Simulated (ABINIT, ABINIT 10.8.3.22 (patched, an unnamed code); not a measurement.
**MgO (Fm-3m): bands and cutoff in G0W0 with ABINIT**

Wanted: a converged G0W0 gap of MgO (Fm-3m), or an estimate of the limit.

Calculated with ABINIT 10.8.3.22 (patched build); PBE and many-body steps on it, plane waves.

## (1) The structure

The structure is cubic, space group Fm-3m (No. 225). Conventional cell: a = 4.194 Å, b = 4.194 Å, c = 4.194 Å, α = 90.00°, β = 90.00°, γ = 90.00°. Mg has 6 O at 2.10 Å nearest. Nearest to O lie 6 Mg at 2.10 Å. Farther neighbours and most contacts between anions are not listed.

Structure file:

```cif
data_structure
_symmetry_space_group_name_H-M 'P 1'
_symmetry_Int_Tables_number 1
_cell_length_a 2.9656
_cell_length_b 2.9656
_cell_length_c 2.9656
_cell_angle_alpha 60.000
_cell_angle_beta 60.000
_cell_angle_gamma 60.000
_cell_volume 18.44
loop_
_atom_site_label
_atom_site_type_symbol
_atom_site_fract_x
_atom_site_fract_y
_atom_site_fract_z
_atom_site_occupancy
Mg1 Mg 0.00000 0.00000 0.00000 1
O2 O 0.50000 0.50000 0.50000 1
```

The cell and positions are those that the Materials Project relaxed with its own functionals (PBE, PBE+U or r2SCAN), kept fixed.

## (2) Empty states on the mesh, 4×4×4 mesh, 69 bands

This step: ABINIT 10.8.3.22 (patched build); DFT, PBE, plane waves, norm-conserving pseudopotentials.

The sums over transitions need many empty states on a uniform mesh; this step solves for them.

Contents of run.abi:

```
acell 3*1.0 Angstrom
rprim 
  -0.000000000000 2.097001392700 2.097001392700
  2.097001392700 -0.000000000000 2.097001392700
  2.097001392700 2.097001392700 -0.000000000000
ntypat 2
znucl 12 8
natom 2
typat 1 2
xred 
  0.000000000000 0.000000000000 0.000000000000
  0.500000000000 0.500000000000 0.500000000000
pp_dirpath "pseudos"
pseudos "Mg.upf, O.upf"
ecut 38
ngkpt 4 4 4
nshiftk 1
shiftk 0 0 0
kptopt 1
chksymbreak 0
iscf -2
irdden 1
istwfk *1
nband 69
nbdbuf 6
tolwfr 1e-09
nstep 60
prtvol 0
indata_prefix "in"
outdata_prefix "out"
tmpdata_prefix "tmp"
```

On the command line:

```
$ abinit run.abi > log
```

Numbers of over 12 decimals in the logs are rounded to 6 here.

Output:

```text
.Version 10.8.3.22 of ABINIT. v10.8.2 released Aug 2026.

 Symmetries : space group Fm -3 m (#225); Bravais cF (face-center cubic)
[... echo of the input left out ...]
== DATASET  1 ==================================================================
-   mpi_nproc: 1, omp_nthreads: -1 (-1 if OMP is not activated)

--- !DatasetInfo
iteration_state: {dtset: 1, }
dimensions: {natom: 2, nkpt: 8, mband: 69, nsppol: 1, nspinor: 1, nspden: 1, mpw: 1411, }
cutoff_energies: {ecut:  38.0, pawecutdg:  -1.0, }
[...]
3.26891    3.36078    3.36078    3.36078    3.39551    3.39551    3.40039    3.40039
   3.40039    3.45088    3.46931    3.74112    3.74112    3.74112    4.29325    4.29325
   4.29325    4.36236    4.36236    4.51767    5.06734
 prteigrs : prtvol=0 or 1, do not print more k-points.

== END DATASET(S) ==============================================================
================================================================================

 -outvars: echo values of variables after computation  --------
            nband          69
             nkpt           8
          spgroup         225
 [... the other variables as echoed above ...]

 Calculation completed.
```

Run time: 13 s. Hardware: 1 MPI rank of Arm Neoverse V1, shared host; peak memory 0.07 GiB.

Numbers from this step:

* gap: 4.895 eV
* k of the valence top: 0, 0, 0
* k of the conduction bottom: 0, 0, 0
* least direct gap: 4.895 eV
* k points computed: 8
* lowest point of the top converged band, above the valence top: 106.6488 eV

On this mesh the gap is 4.895 eV.

The density comes from a self-consistent run that is not shown.

## (3) Screening, 4×4×4 mesh, 16 bands, screening to 76.2 eV

The RPA dielectric matrix is built and inverted for each q.

This step: RPA screening on PBE, plane waves, norm-conserving pseudopotentials.

run.abi: that of step 2 with these lines changed.

```diff
@@ -20,10 +20,11 @@
 chksymbreak 0
-iscf -2
-irdden 1
 istwfk *1
-nband 69
-nbdbuf 6
-tolwfr 1e-09
-nstep 60
-prtvol 0
+occopt 1
+irdwfk 1
+optdriver 3
+nband 16
+ecuteps 2.8
+inclvkb 2
+awtr 1
+symchi 1
 indata_prefix "in"
```

On the command line:

```
$ abinit run.abi > log
```

Output:

```text
.Version 10.8.3.22 of ABINIT. v10.8.2 released Aug 2026.

 Symmetries : space group Fm -3 m (#225); Bravais cF (face-center cubic)
[... echo of the input left out ...]
== DATASET  1 ==================================================================
-   mpi_nproc: 1, omp_nthreads: -1 (-1 if OMP is not activated)

--- !DatasetInfo
iteration_state: {dtset: 1, }
dimensions: {natom: 2, nkpt: 8, mband: 16, nsppol: 1, nspinor: 1, nspden: 1, mpw: 1411, }
cutoff_energies: {ecut:  38.0, pawecutdg:  -1.0, }
electrons: {nelect:   1.60000000E+01, charge:   0.00000000E+00, occopt:   1.00000000E+00, tsmear:   1.00000000E-02, }

 SCREENING: Calculation of the susceptibility and dielectric matrices

 Based on a program developped by R.W. Godby, V. Olevano, G. Onida, and L. Reining.
 Incorporated in ABINIT by V. Olevano, G.-M. Rignanese, and M. Torrent.
.Using double precision arithmetic ; gwpc =  8

[... cell and pseudopotentials left out ...]
--------------------------------------------------------------------------------

 ==== K-mesh for the wavefunctions ====
 Number of points in the irreducible wedge :     8
[... list of points left out ...]
 Together with 48 symmetry operations and time-reversal symmetry
 yields    64 points in the full Brillouin Zone.

 ==== Q-mesh for the screening function ====
 Number of points in the irreducible wedge :     8
[... list of points left out ...]
 Together with 48 symmetry operations and time-reversal symmetry
 yields    64 points in the full Brillouin Zone.

 setmesh: FFT mesh size selected  =    20x   20x   20
          total number of points  =         8000

 vcoul_init : cutoff-mode = AUXILIARY_FUNCTION
 q-points for optical limit:   1
     1)      0.000010    0.000020    0.000030

- screening: taking advantage of time-reversal symmetry
- Maximum band index for partially occupied states nbvw = 8
- Remaining bands to be divided among processors   nbcw = 8
- Number of bands treated by each node ~8

 Number of electrons calculated from density =   16.0000; Expected =   16.0000
 average of density, n =  0.128557
 r_s =    1.2291
 omega_plasma =   34.5863 [eV]

 calculating chi0 at frequencies [eV] :
  1    0.000000E+00    0.000000E+00
  2    0.000000E+00    3.458631E+01

--------------------------------------------------------------------------------
  q-point number  1        q = ( 0.000000, 0.000000, 0.000000) [r.l.u.]
--------------------------------------------------------------------------------
[... chi0 elements left out ...]
 For q-point:  0.000010 0.000020 0.000030
  dielectric constant =   3.1794
  dielectric constant without local fields =   3.3008

  Average fulfillment of the sum rule on Im[epsilon] for q-point    1 :     12.07  [%]
[... wings left out ...]
  q-point number  2        q = ( 0.250000, 0.000000, 0.000000) [r.l.u.]
--------------------------------------------------------------------------------
[... chi0 elements left out ...]
  Average fulfillment of the sum rule on Im[epsilon] for q-point    2 :     31.12  [%]

 [... 6 further q-points ...]
```

Run time: 2.7 s. Hardware: 1 MPI rank; peak memory 0.09 GiB.

Numbers from this step:

- ε∞ with local fields, on this mesh, along the program's q direction: 3.179
- the same without local fields: 3.301
- plasma frequency: 34.59 eV
- plane waves in the screening matrix: 27

Local fields lower ε∞ by 4 %. On a Γ-centred mesh this coarse the value itself is usually too large, while a short band sum pulls it down.

## (4) 16 bands, 76.2 eV

The self-energy is evaluated for the states that the input lists, and the levels follow from it, in one-shot runs by the linearised quasiparticle equation.

This step: G0W0 on PBE, plane waves, norm-conserving pseudopotentials.

run.abi: that of step 3 with these lines changed.

```diff
@@ -23,8 +23,15 @@
 irdwfk 1
-optdriver 3
+optdriver 4
 nband 16
+gwcalctyp 0
+ecutsigx 38
+symsigma 1
+nkptgw 1
+kptgw 
+  0.0000000000 0.0000000000 0.0000000000
+bdgw 
+  6 12
 ecuteps 2.8
-inclvkb 2
-awtr 1
-symchi 1
+irdscr 1
+ppmodel 1
 indata_prefix "in"
```

On the command line:

```
$ abinit run.abi > log
```

Output:

```text
.Version 10.8.3.22 of ABINIT. v10.8.2 released Aug 2026.

 Symmetries : space group Fm -3 m (#225); Bravais cF (face-center cubic)
[... echo of the input left out ...]
== DATASET  1 ==================================================================
-   mpi_nproc: 1, omp_nthreads: -1 (-1 if OMP is not activated)

--- !DatasetInfo
iteration_state: {dtset: 1, }
dimensions: {natom: 2, nkpt: 8, mband: 16, nsppol: 1, nspinor: 1, nspden: 1, mpw: 1411, }
cutoff_energies: {ecut:  38.0, pawecutdg:  -1.0, }
electrons: {nelect:   1.60000000E+01, charge:   0.00000000E+00, occopt:   1.00000000E+00, tsmear:   1.00000000E-02, }

 SIGMA: Calculation of the GW corrections

 Based on a program developped by R.W. Godby, V. Olevano, G. Onida, and L. Reining.
 Incorporated in ABINIT by V. Olevano, G.-M. Rignanese, and M. Torrent.
.Using double precision arithmetic ; gwpc =  8

[... cell and pseudopotentials left out ...]
--------------------------------------------------------------------------------

 ==== K-mesh for the wavefunctions ====
 Number of points in the irreducible wedge :     8
[... list of points left out ...]
 Together with 48 symmetry operations and time-reversal symmetry
 yields    64 points in the full Brillouin Zone.

 ==== Q-mesh for screening function ====
 Number of points in the irreducible wedge :     8
[... list of points left out ...]
 Together with 48 symmetry operations and time-reversal symmetry
 yields    64 points in the full Brillouin Zone.

 vcoul_init : cutoff-mode = AUXILIARY_FUNCTION
 q-points for optical limit:   1
     1)      0.000010    0.000020    0.000030
 setmesh: FFT mesh size selected  =    32x   32x   32
          total number of points  =        32768

 Number of electrons calculated from density =   16.0000; Expected =   16.0000
 average of density, n =  0.128557
 r_s =    1.2291
 omega_plasma =   34.5863 [eV]

 === KS Band Gaps ===
  >>>> For spin  1
   Minimum direct gap =   4.8948 [eV], located at k-point      :   0.0000  0.0000  0.0000
   Fundamental gap    =   4.8948 [eV], Top of valence bands at :   0.0000  0.0000  0.0000
                                       Bottom of conduction at :   0.0000  0.0000  0.0000
 SIGMA fundamental parameters:
 PLASMON POLE MODEL  1
 number of plane-waves for SigmaX                 1411
 number of plane-waves for SigmaC and W             27
 number of plane-waves for wavefunctions          1411
 number of bands                                    16
 number of independent spin polarizations            1
 number of spinorial components                      1
 number of k-points in IBZ                           8
 number of q-points in IBZ                           8
 number of symmetry operations                      48
 number of k-points in BZ                           64
 number of q-points in BZ                           64
 number of frequencies for dSigma/dE                 9
 frequency step for dSigma/dE [eV]                0.25
 number of omega for Sigma on real axis              0
 max omega for Sigma on real axis  [eV]           0.00
 zcut for avoiding poles [eV]                     0.10

 EPSILON^-1 parameters (SCR file):
 dimension of the eps^-1 matrix on file             27
 dimension of the eps^-1 matrix used                27
 number of plane-waves for wavefunctions          1411
 number of bands                                    16
 number of q-points in IBZ                           8
 number of frequencies                               2
 number of real frequencies                          1
 number of imag frequencies                          1

 matrix elements of self-energy operator (all in [eV])

 Perturbative Calculation

--- !SelfEnergy_ee
iteration_state: {dtset: 1, }
kpoint     : [   0.000,    0.000,    0.000, ]
spin       : 1
KS_gap     :    4.895
QP_gap     :    7.070
Delta_QP_KS:    2.175
data: !SigmaeeData |
     Band     E0 <VxcDFT>   SigX SigC(E0)      Z dSigC/dE  Sig(E)    E-E0       E
        6   4.841 -20.158 -25.612   4.694   0.811  -0.233 -20.774  -0.616   4.224
        7   4.841 -20.158 -25.612   4.694   0.811  -0.233 -20.774  -0.616   4.224
        8   4.841 -20.158 -25.612   4.694   0.811  -0.233 -20.774  -0.616   4.224
        9   9.736 -13.556  -8.781  -2.962   0.859  -0.164 -11.997   1.559  11.295
       10  20.877  -9.636  -3.703  -3.277   0.868  -0.152  -7.331   2.306  23.183
       11  20.877  -9.636  -3.703  -3.277   0.868  -0.152  -7.331   2.306  23.183
       12  20.877  -9.636  -3.703  -3.277   0.868  -0.152  -7.331   2.306  23.183

== END DATASET(S) ==============================================================
================================================================================

 -outvars: echo values of variables after computation  --------
           etotal      0.0000000000E+00
            nband          16
             nkpt           8
          spgroup         225
 [... the other variables as echoed above ...]

 Calculation completed.
```

Elapsed: 1.9 s, on 1 MPI rank; peak memory 0.11 GiB.

Numbers from this step:

| Property | Result |
| --- | --- |
| G0W0 gap on the points computed | 7.071 eV |
| starting gap on the mesh | 4.895 eV |
| k of the valence top | 0, 0, 0 |
| k of the conduction bottom | 0, 0, 0 |
| Z at the valence top | 0.811 |
| Z at the conduction bottom | 0.859 |
| least direct G0W0 gap on the computed points | 7.071 eV |

The gap on the mesh goes from 4.89 eV to 7.07 eV, a correction of +2.18 eV.

## (5) Screening, 4×4×4 mesh, 30 bands, screening to 141.5 eV

This step: RPA screening on PBE, plane waves, norm-conserving pseudopotentials.

run.abi: that of step 4 with these lines changed.

```diff
@@ -23,15 +23,8 @@
 irdwfk 1
-optdriver 4
-nband 16
-gwcalctyp 0
-ecutsigx 38
-symsigma 1
-nkptgw 1
-kptgw 
-  0.0000000000 0.0000000000 0.0000000000
-bdgw 
-  6 12
-ecuteps 2.8
-irdscr 1
-ppmodel 1
+optdriver 3
+nband 30
+ecuteps 5.2
+inclvkb 2
+awtr 1
+symchi 1
 indata_prefix "in"
```

On the command line:

```
$ abinit run.abi > log
```

Output:

```text
.Version 10.8.3.22 of ABINIT. v10.8.2 released Aug 2026.

 Symmetries : space group Fm -3 m (#225); Bravais cF (face-center cubic)
[... echo of the input left out ...]
== DATASET  1 ==================================================================
-   mpi_nproc: 1, omp_nthreads: -1 (-1 if OMP is not activated)

--- !DatasetInfo
iteration_state: {dtset: 1, }
dimensions: {natom: 2, nkpt: 8, mband: 30, nsppol: 1, nspinor: 1, nspden: 1, mpw: 1411, }
cutoff_energies: {ecut:  38.0, pawecutdg:  -1.0, }
electrons: {nelect:   1.60000000E+01, charge:   0.00000000E+00, occopt:   1.00000000E+00, tsmear:   1.00000000E-02, }

 SCREENING: Calculation of the susceptibility and dielectric matrices

 Based on a program developped by R.W. Godby, V. Olevano, G. Onida, and L. Reining.
 Incorporated in ABINIT by V. Olevano, G.-M. Rignanese, and M. Torrent.
.Using double precision arithmetic ; gwpc =  8

[... cell and pseudopotentials left out ...]
--------------------------------------------------------------------------------

 ==== K-mesh for the wavefunctions ====
 Number of points in the irreducible wedge :     8
[... list of points left out ...]
 Together with 48 symmetry operations and time-reversal symmetry
 yields    64 points in the full Brillouin Zone.

 ==== Q-mesh for the screening function ====
 Number of points in the irreducible wedge :     8
[... list of points left out ...]
 Together with 48 symmetry operations and time-reversal symmetry
 yields    64 points in the full Brillouin Zone.

 setmesh: FFT mesh size selected  =    24x   24x   24
          total number of points  =        13824

 vcoul_init : cutoff-mode = AUXILIARY_FUNCTION
 q-points for optical limit:   1
     1)      0.000010    0.000020    0.000030

- screening: taking advantage of time-reversal symmetry
- Maximum band index for partially occupied states nbvw = 8
- Remaining bands to be divided among processors   nbcw = 22
- Number of bands treated by each node ~22

 Number of electrons calculated from density =   16.0000; Expected =   16.0000
 average of density, n =  0.128557
 r_s =    1.2291
 omega_plasma =   34.5863 [eV]

 calculating chi0 at frequencies [eV] :
  1    0.000000E+00    0.000000E+00
  2    0.000000E+00    3.458631E+01

--------------------------------------------------------------------------------
  q-point number  1        q = ( 0.000000, 0.000000, 0.000000) [r.l.u.]
--------------------------------------------------------------------------------
[... chi0 elements left out ...]
 For q-point:  0.000010 0.000020 0.000030
  dielectric constant =   3.1841
  dielectric constant without local fields =   3.3875

  Average fulfillment of the sum rule on Im[epsilon] for q-point    1 :     32.12  [%]
[... wings left out ...]
  q-point number  2        q = ( 0.250000, 0.000000, 0.000000) [r.l.u.]
--------------------------------------------------------------------------------
[... chi0 elements left out ...]
  Average fulfillment of the sum rule on Im[epsilon] for q-point    2 :     50.68  [%]

 [... 6 further q-points ...]
```

Elapsed: 7 s, on 1 MPI rank; peak memory 0.12 GiB.

Numbers from this step:

* ε∞ with local fields, on this mesh, along the program's q direction: 3.184
* the same without local fields: 3.388
* plasma frequency: 34.59 eV
* plane waves in the screening matrix: 65

[end of part 1 of 2]

[Paths, hosts, dates, memory and timing lines, banners, echoed tables and standing remarks are left out of the program output.]

[Logs are printed without paths, hosts, clocks, repeated set-up lines and the standing remarks that a program may print on its own settings, such as how far it seeks lower states.]

[Runs of the session that timed out or met a known fault of the program may be left out.]

[Hosts, paths, dates, database ids (printed as entryN), source tags and the programs' standing remarks are cut or masked in the printed files.]

[G0W0 gaps are taken among the corrected bands and points alone; a level outside them can change the order at an edge.]

[Where the unnamed code stands beside ABINIT at settings called matched, ABINIT's density can come from a denser mesh and the files from another edition; pairs whose starting gaps differed by over 0.03 eV were left out, so agreement reads better than it is.]
